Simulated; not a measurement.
## Magnetic state of Sr2IrO4 from several starts

Aim: find out whether Sr2IrO4 carries moments, and which collinear order costs least.

Method: PBEsol with U = 2 eV on Ir d; plane-wave spin-polarised DFT, collinear, default PAW files, self-consistent single point.

**Measured values to reproduce.**

For Sr2IrO4, tetragonal layered perovskite (self-flux grown single crystal, 8 mg, 4 K), “The magnetic and crystal structures of Sr2IrO4: A neutron diffraction study” (2013, arxiv:1302.2890) gives, by single-crystal neutron diffraction: moment (total ordered moment per Ir, in basal plane) 0.208 ± 0.003 μB [Temperature given only as low T; depends on the M4 spin model and Ir4+ form factor …].

This is a report of a sequence of runs, with most program output left out.

### 1. Starting point

Symmetry: I4_1/acd, No. 142, tetragonal system. Conventional cell: a = 5.493 Å, b = 5.493 Å, c = 25.777 Å, α = 90.00°, β = 90.00°, γ = 90.00°. Nearest to Sr lie 9 O at 2.35 to 3.05 Å. Nearest to Ir lie 6 O at 1.99 to 2.18 Å. Nearest to O lie 1 Ir at 2.18 Å and 5 Sr at 2.35 to 2.76 Å. O has 2 Ir at 1.99 Å and 4 Sr at 2.44 to 3.05 Å nearest. Farther neighbours and most contacts between anions are not listed.

### 2. Run 1 (ferro ++++)

The first start has every moment pointing the same way.

File input.yaml:

```yaml
crystal:
  lattice:
    - [-2.7465, 2.7465, 12.888495]
    - [2.7465, -2.7465, 12.888495]
    - [2.7465, 2.7465, -12.888495]
  atoms:
    - { symbol: Sr, position: [0.17572, 0.17572, 0.0] }
    - { symbol: Sr, position: [0.92572, 0.42572, 0.5] }
    - { symbol: Sr, position: [0.07428, 0.57428, 0.5] }
    - { symbol: Sr, position: [0.32428, 0.32428, 0.0] }
    - { symbol: Sr, position: [0.57428, 0.07428, 0.5] }
    - { symbol: Sr, position: [0.82428, 0.82428, 0.0] }
    - { symbol: Sr, position: [0.67572, 0.67572, 0.0] }
    - { symbol: Sr, position: [0.42572, 0.92572, 0.5] }
[... 16 atom lines left out ...]
    - { symbol: O, position: [0.30628, 0.80628, 0.11256] }
    - { symbol: O, position: [0.55628, 0.94372, 0.0] }
    - { symbol: O, position: [0.69372, 0.19372, 0.88744] }
    - { symbol: O, position: [0.94372, 0.55628, 0.0] }
magnetization:
  spin_polarized: true
kpoints:
  mp_grid: { grid: [8, 8, 8] }
hamiltonian:
  xc: pbesol
  hubbard:
    sites: [{ species: Ir, l: d, u_eff: 2.0 }]
    projectors: ortho-atomic
scf:
  occupations: { method: fermi_dirac, width: 0.05 }
checkpoint:
  write: ground.run
  compress: false
  write_wavefunctions: false
  write_every: 100000
```

The run is started by

```console
$ dft run input.yaml --threads 32 --pin off --max-ram 92160MiB --backend cuda --events-out ev --progress --plain --runs-dir out --max-vram 78GiB
```

Elapsed: 71 s, on 1 × NVIDIA GB200 with 32 threads of Arm Neoverse V2, shared host; peak memory 12 GiB; 12 min of CPU time.

Site moment by element, in μB:

```csv
element,atoms,mean,spread (r.m.s.),least,largest
Sr,8,0.003,0.000,0.003,0.003
Ir,4,0.349,0.000,0.349,0.349
O,16,0.070,0.054,0.016,0.124
```

The atoms farthest from the mean of their element:

```
atom         x, y, z (Å)  site moment (μB)
 O25  1.68, -1.06, 12.89             0.124
 O26  1.06, -1.06, 19.33             0.124
 O27    1.06, 3.81, 0.00             0.124
 O28  -1.06, 1.06, 19.33             0.124
 O21    1.06, 1.06, 6.44             0.124
 O22    1.68, 1.06, 0.00             0.124
 O23   1.68, 1.68, -6.44             0.124
 O24   1.06, 1.68, 12.89             0.124
```

The run ends ferromagnetic, with moments up to 0.349 μB.

### 3. Run 2 (antiferro ++−−)

Opposed moments come next; the k mesh has the same density, so that energies compare.

The shells start from the occupation matrices of the lowest run so far, in the hope that the orders share one orbital state.

Changes to input.yaml since step 2:

```diff
@@ -16,4 +16,4 @@
     - { symbol: Ir, position: [0.25, 0.75, 0.5], spin: 1.0 }
-    - { symbol: Ir, position: [0.75, 0.25, 0.5], spin: 1.0 }
-    - { symbol: Ir, position: [0.0, 0.0, 0.0], spin: 1.0 }
+    - { symbol: Ir, position: [0.75, 0.25, 0.5], spin: -1.0 }
+    - { symbol: Ir, position: [0.0, 0.0, 0.0], spin: -1.0 }
     - { symbol: O, position: [0.08455, 0.08455, 0.0] }
@@ -41,3 +41,64 @@
   hubbard:
-    sites: [{ species: Ir, l: d, u_eff: 2.0 }]
+    occupation_matrices:
+      a8_more:
+        matrix:
+          - [0.4798, 0.0, 0.0, 0.0, 0.0]
+          - [0.0, 0.9707, 0.0, 0.0, 0.0]
+          - [0.0, 0.0, 0.9707, 0.0, 0.0]
+          - [0.0, 0.0, 0.0, 0.9177, 0.1607]
+          - [0.0, 0.0, 0.0, 0.1607, 0.487]
+      a8_less:
+        matrix:
+          - [0.4639, 0.0, 0.0, 0.0, 0.0]
+          - [0.0, 0.7961, 0.0, 0.0, 0.0]
+          - [0.0, 0.0, 0.7961, 0.0, 0.0]
+          - [0.0, 0.0, 0.0, 0.8282, 0.158]
+          - [0.0, 0.0, 0.0, 0.158, 0.4845]
+      a9_more:
+        matrix:
+          - [0.4798, 0.0, 0.0, 0.0, 0.0]
+          - [0.0, 0.9707, 0.0, 0.0, 0.0]
+          - [0.0, 0.0, 0.9707, 0.0, 0.0]
+          - [0.0, 0.0, 0.0, 0.9177, 0.1607]
+          - [0.0, 0.0, 0.0, 0.1607, 0.487]
+      a9_less:
+        matrix:
+          - [0.4639, 0.0, 0.0, 0.0, 0.0]
+          - [0.0, 0.7961, 0.0, 0.0, 0.0]
+          - [0.0, 0.0, 0.7961, 0.0, 0.0]
+          - [0.0, 0.0, 0.0, 0.8282, 0.158]
+          - [0.0, 0.0, 0.0, 0.158, 0.4845]
+      a10_more:
+        matrix:
+          - [0.4798, 0.0, 0.0, 0.0, 0.0]
+          - [0.0, 0.9707, 0.0, 0.0, 0.0]
+          - [0.0, 0.0, 0.9707, 0.0, 0.0]
+          - [0.0, 0.0, 0.0, 0.9177, -0.1607]
+          - [0.0, 0.0, 0.0, -0.1607, 0.487]
+      a10_less:
+        matrix:
+          - [0.4639, 0.0, 0.0, 0.0, 0.0]
+          - [0.0, 0.7961, 0.0, 0.0, 0.0]
+          - [0.0, 0.0, 0.7961, 0.0, 0.0]
+          - [0.0, 0.0, 0.0, 0.8282, -0.158]
+          - [0.0, 0.0, 0.0, -0.158, 0.4845]
+      a11_more:
+        matrix:
+          - [0.4798, 0.0, 0.0, 0.0, 0.0]
+          - [0.0, 0.9707, 0.0, 0.0, 0.0]
+          - [0.0, 0.0, 0.9707, 0.0, 0.0]
+          - [0.0, 0.0, 0.0, 0.9177, -0.1607]
+          - [0.0, 0.0, 0.0, -0.1607, 0.487]
+      a11_less:
+        matrix:
+          - [0.4639, 0.0, 0.0, 0.0, 0.0]
+          - [0.0, 0.7961, 0.0, 0.0, 0.0]
+          - [0.0, 0.0, 0.7961, 0.0, 0.0]
+          - [0.0, 0.0, 0.0, 0.8282, -0.158]
+          - [0.0, 0.0, 0.0, -0.158, 0.4845]
+    sites:
+      - { site: 8, l: d, u_eff: 2.0, starting_ns: [{ spin: up, occupation_matrix: a8_more }, { spin: down, occupation_matrix: a8_less }] }
+      - { site: 9, l: d, u_eff: 2.0, starting_ns: [{ spin: up, occupation_matrix: a9_more }, { spin: down, occupation_matrix: a9_less }] }
+      - { site: 10, l: d, u_eff: 2.0, starting_ns: [{ spin: up, occupation_matrix: a10_less }, { spin: down, occupation_matrix: a10_more }] }
+      - { site: 11, l: d, u_eff: 2.0, starting_ns: [{ spin: up, occupation_matrix: a11_less }, { spin: down, occupation_matrix: a11_more }] }
     projectors: ortho-atomic
@@ -45,2 +106,3 @@
   occupations: { method: fermi_dirac, width: 0.05 }
+  lower_state_search: "off"
 checkpoint:
```

It took 8.2 s on 1 × NVIDIA GB200 with 32 threads; peak memory 2.4 GiB.

Site moment by element, in μB:

```csv
element,atoms,mean,spread (r.m.s.),least,largest
Sr,8,0.0000,0.0000,0.0000,0.0000
Ir,4,-0.0001,0.0000,-0.0001,-0.0001
O,16,0.0000,0.0000,0.0000,0.0000
```

The atoms farthest from the mean of their element:

| atom | x, y, z (Å) | site moment (μB) |
| --- | --- | --- |
| O13 | 0.00, 0.00, 2.18 | 0.0000 |
| O14 | 0.00, 2.75, 8.62 | 0.0000 |
| O18 | 0.00, 0.00, 23.60 | 0.0000 |
| O17 | 0.00, 2.75, 4.26 | 0.0000 |
| O21 | 1.06, 1.06, 6.44 | 0.0000 |
| O22 | 1.68, 1.06, 0.00 | 0.0000 |
| O24 | 1.06, 1.68, 12.89 | 0.0000 |
| O23 | 1.68, 1.68, -6.44 | 0.0000 |

The run ends non-magnetic by the rule used here (no moment over 0.15 μB; the largest is 0.000), 0.660 meV an atom above the first run in free energy.

### 4. Run 3 (ferri +++−)

The density is converged from the given moments; the state reached depends on that start.

The shells start from the occupation matrices of the lowest run so far, in the hope that the orders share one orbital state.

Changes to input.yaml since step 3:

```diff
@@ -16,3 +16,3 @@
     - { symbol: Ir, position: [0.25, 0.75, 0.5], spin: 1.0 }
-    - { symbol: Ir, position: [0.75, 0.25, 0.5], spin: -1.0 }
+    - { symbol: Ir, position: [0.75, 0.25, 0.5], spin: 1.0 }
     - { symbol: Ir, position: [0.0, 0.0, 0.0], spin: -1.0 }
@@ -101,3 +101,3 @@
       - { site: 9, l: d, u_eff: 2.0, starting_ns: [{ spin: up, occupation_matrix: a9_more }, { spin: down, occupation_matrix: a9_less }] }
-      - { site: 10, l: d, u_eff: 2.0, starting_ns: [{ spin: up, occupation_matrix: a10_less }, { spin: down, occupation_matrix: a10_more }] }
+      - { site: 10, l: d, u_eff: 2.0, starting_ns: [{ spin: up, occupation_matrix: a10_more }, { spin: down, occupation_matrix: a10_less }] }
       - { site: 11, l: d, u_eff: 2.0, starting_ns: [{ spin: up, occupation_matrix: a11_less }, { spin: down, occupation_matrix: a11_more }] }
```

Wall time 2.2 min (1 × NVIDIA GB200 with 32 threads); peak memory 7.8 GiB; 32 min of CPU time.

Site moment by element, in μB:

```
element  atoms   mean  spread (r.m.s.)  least  largest
     Sr      8  0.003            0.000  0.003    0.003
     Ir      4  0.349            0.000  0.349    0.349
      O     16  0.070            0.054  0.016    0.124
```

The atoms farthest from the mean of their element:

```
atom         x, y, z (Å)  site moment (μB)
 O26  1.06, -1.06, 19.33             0.124
 O28  -1.06, 1.06, 19.33             0.124
 O21    1.06, 1.06, 6.44             0.124
 O23   1.68, 1.68, -6.44             0.124
 O13    0.00, 0.00, 2.18             0.016
 O14    0.00, 2.75, 8.62             0.016
 O15    2.75, 0.00, 4.26             0.016
 O16   0.00, 0.00, 10.71             0.016
```

The run ends ferromagnetic, with moments up to 0.349 μB; some typed moments turned over.

### 5. Ranking

Lowest of the starts tried; no proof of the ground state; «order kept» is no where a typed moment turned over or fell under 0.15 μB. Ranking, by row:

| typed order | final state | order kept | energy over the lowest (meV an atom) | energy (meV a magnetic atom) | largest moment (μB) | net moment (μB a cell) | atoms |
| --- | --- | --- | --- | --- | --- | --- | --- |
| ferro ++++ | ferromagnetic | yes | 0 | 0 | 0.349 | 3.243 | 28 |
| ferri +++- | ferromagnetic | no | 0 | 0 | 0.349 | 3.243 | 28 |
| antiferro ++-- | non-magnetic | no | 0.66 | 4.623 | 0 | -0.001 | 28 |

### 6. Results

| Property | Result |
| --- | --- |
| lowest state found | ferromagnetic (typed ferro ++++) |
| largest site moment in that state | 0.349 μB |
| net moment a cell in that state | 3.24 μB |
| next state | non-magnetic, 4.62 meV a magnetic atom higher |

**Reading.** Of the runs that finished, the ferromagnetic state from the start «ferro ++++» lies lowest, with moments up to 0.349 μB, 4.6 meV a magnetic atom below the next, a non-magnetic state. That difference is the free energy gained by forming the moments at this smearing; at zero width it is larger. 2 of 3 starts lost or turned typed moments, so their energies belong to the state reached, not the one typed. A coupling run on the lowest state with moments reads a negative rotation (-15 meV a cell at q = (0.12, -0.25, 0.25) of its cell, a point of a coarse mesh), so another order, collinear or not, may lie lower; for orders in the ranking the self-consistent energies outweigh this reading. These are free energies at a smearing of 0.05 eV; extrapolated to zero width the step to the next state is 5.79 meV a magnetic atom.

To bear in mind: Only free energies at a smearing of 0.05 eV are compared; with states at the Fermi level the differences shift at zero width. Only 2 distinct end states were reached, which is no proof of the ground state: further patterns and wavevectors are not in the ranking. Computed site moments are spin alone, inside a sphere; measured ones hold the orbital part as well. The cell is a database entry; whether it is the phase that this substance takes at low temperature was not checked, so the results belong to this structure alone. The self-consistent state leaves out spin–orbit coupling, though moments sit on 4d or 5d atoms.

Calculation against experiment:

| quantity | measured | PBEsol with U = 2 eV on Ir d |
| --- | --- | --- |
| moment (Ir) (μB) | 0.208 | 0.35 (+67.9 %) |

Measured values from arxiv:1302.2890 (2013).

How well it matches: The moment is off by +67.9 %. No cell relaxation is part of this session.

[Logs and program files are shortened in this print: banners, set-up blocks, solver, clock and traceback lines can be left out without a mark of their own.]

[Logs are printed without paths, hosts, clocks, repeated set-up lines and the standing remarks that a program may print on its own settings, such as how far it seeks lower states.]

[Hosts, paths, dates, database ids (printed as entryN), source tags and the programs' standing remarks are cut or masked in the printed files.]

[Where a cell is said to come from a database of computed structures, the database is the Materials Project.]
